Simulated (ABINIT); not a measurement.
# Sr (Strontium): heat capacity C_V against temperature, fitted and tested on a withheld row

System: Sr (Strontium), 1 Sr in the cell, space group Fm-3m. Cell as run: a = 4.180, b = 4.180, c = 4.180 Å, angles 60.0, 60.0, 60.0°, 1 atoms. From the study “Sr (Strontium): phonons by linear response”.

Method: DFT PBEsol, scalar-relativistic, plane waves, PseudoDojo norm-conserving pseudopotentials (ABINIT 10.8.3). Settings shared by all rows: cutoff 28 Ha, 8×8×8 k-mesh, nonlocal form Legendre, Gaussian occupations, smearing width 0.001 Ha, 4×4×4 q-mesh, DOS mesh 13×13×13. The base run prints -0.30 GPa, mostly the error of a finite basis; the relaxation, with a smoothed and higher cutoff, had brought the cell to rest. These are harmonic frequencies at zero temperature: anharmonic shifts and linewidths and thermal expansion are left out.

Harmonic thermodynamic functions per atom, summed over the density of states scaled to three modes an atom; melting is ignored.

The table, with one value held back:

| temperature (K) | heat capacity C_V (J/mol-atom/K) |
| --- | --- |
| 0 | 0.00 |
| 50 | 17.54 |
| 100 | 22.71 |
| 200 | 24.36 |
| 300 | ? |
| 400 | 24.79 |
| 500 | 24.85 |
| 600 | 24.88 |
| 700 | 24.90 |
| 800 | 24.91 |
| 900 | 24.91 |
| 1000 | 24.92 |

Fit the rows given and predict the heat capacity C_V at temperature = 300 K.

**Law.** At high temperature the harmonic heat capacity approaches 3R as C_V = 3R (1 − Θ²/20T² + b/T⁴), a parabola in 1/T², with Θ the second-moment Debye temperature. Only rows above 0.85 × 3R are used. In symbols, C_V = c0 + c1 w + c2 w², w = 10⁴/T², with heat capacity C_V in J/mol-atom/K.

**Fit.** Least squares on 9 rows gives c0 = 24.944, c1 = -2.376 and c2 = 0.14198.

| temperature (K) | w | computed | fit | computed − fit |
| --- | --- | --- | --- | --- |
| 100 | 1 | 22.71 | 22.710 | 0.000 |
| 200 | 0.25 | 24.36 | 24.359 | 0.001 |
| 400 | 0.0625 | 24.79 | 24.796 | -0.006 |
| 500 | 0.04 | 24.85 | 24.849 | 0.001 |
| 600 | 0.027778 | 24.88 | 24.878 | 0.002 |
| 700 | 0.020408 | 24.90 | 24.896 | 0.004 |
| 800 | 0.015625 | 24.91 | 24.907 | 0.003 |
| 900 | 0.012346 | 24.91 | 24.915 | -0.005 |
| 1000 | 0.01 | 24.92 | 24.920 | 0.000 |

The intercept, 24.94, stands against 3R = 24.94 J/(mol K). From the linear term, Θ = √(−20 × 10⁴ c1 / c0) = 138 K.

**Prediction.** At temperature = 300 K, w = 0.11111, so the law predicts 24.682 J/mol-atom/K. The computed value is 24.68 J/mol-atom/K, within one unit of its last digit of the prediction. The row lies between fitted rows, so this is an interpolation. The miss is of the size of the rounding of the printed values.

Measured cost of this study's runs, whether or not they are used above (ABINIT, PBEsol, Sr, 1 atom, k-mesh 8×8×8, cutoff 28 Ha), on shared hosts:

| run | q-mesh | hardware | wall time |
| --- | --- | --- | --- |
| single point | – | 4 MPI ranks of Arm Neoverse V2 | 7.2 s |
| phonons by linear response | 4×4×4 | 4 MPI ranks of Arm Neoverse V2 | 19 min |
| phonon density of states | 4×4×4 | 1 thread of Arm Neoverse V2 | 0.55 s |

Each time is that of one step. Some steps read the files of earlier runs, which need not all be listed here.

[Hosts, paths, dates, database ids (printed as entryN), source tags and the programs' standing remarks are cut or masked in the printed files.]
